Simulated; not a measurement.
Computed results, one entry a study.

## KCd13 (Fm-3c): relaxation for a chemical potential

Symmetry: Fm-3c, No. 226, cubic system. Conventional cell: a = 13.700 Å, b = 13.700 Å, c = 13.700 Å, α = 90.00°, β = 90.00°, γ = 90.00°. K has 24 Cd at 3.97 Å nearest. Nearest to Cd lie 11 Cd at 2.85 to 4.02 Å and 2 K at 3.97 Å. Nearest to Cd lie 12 Cd at 2.97 Å. Farther neighbours are not listed.

```yaml
method: plane-wave PAW DFT, PBEsol; relaxation of a reference phase for chemical potentials; PAW set soft_1
program: unnamed code
settings: cutoff 420 eV, 5×5×5 k-mesh, smearing width 0.05 eV, PAW set soft 1
cost: 1 run, 3 min in all on 4 threads of Arm Neoverse V2, shared host (the runs of this entry)
formation_energy_from_k_bcc_and_cd_hcp: -0.068 eV/atom
volume_per_atom_start_and_end: 23.80 and 22.96 Å³
cell_vectors_at_the_end_lengths: 9.687, 9.687, 9.687 Å
```

The cell shrank by 3.5 % in volume. The energy per atom is on the program's own zero and has a meaning only in differences between runs alike.

[Logs are printed without paths, hosts, clocks, repeated set-up lines and the standing remarks that a program may print on its own settings, such as how far it seeks lower states.]

[Hosts, paths, dates, database ids (printed as entryN), source tags and the programs' standing remarks are cut or masked in the printed files.]
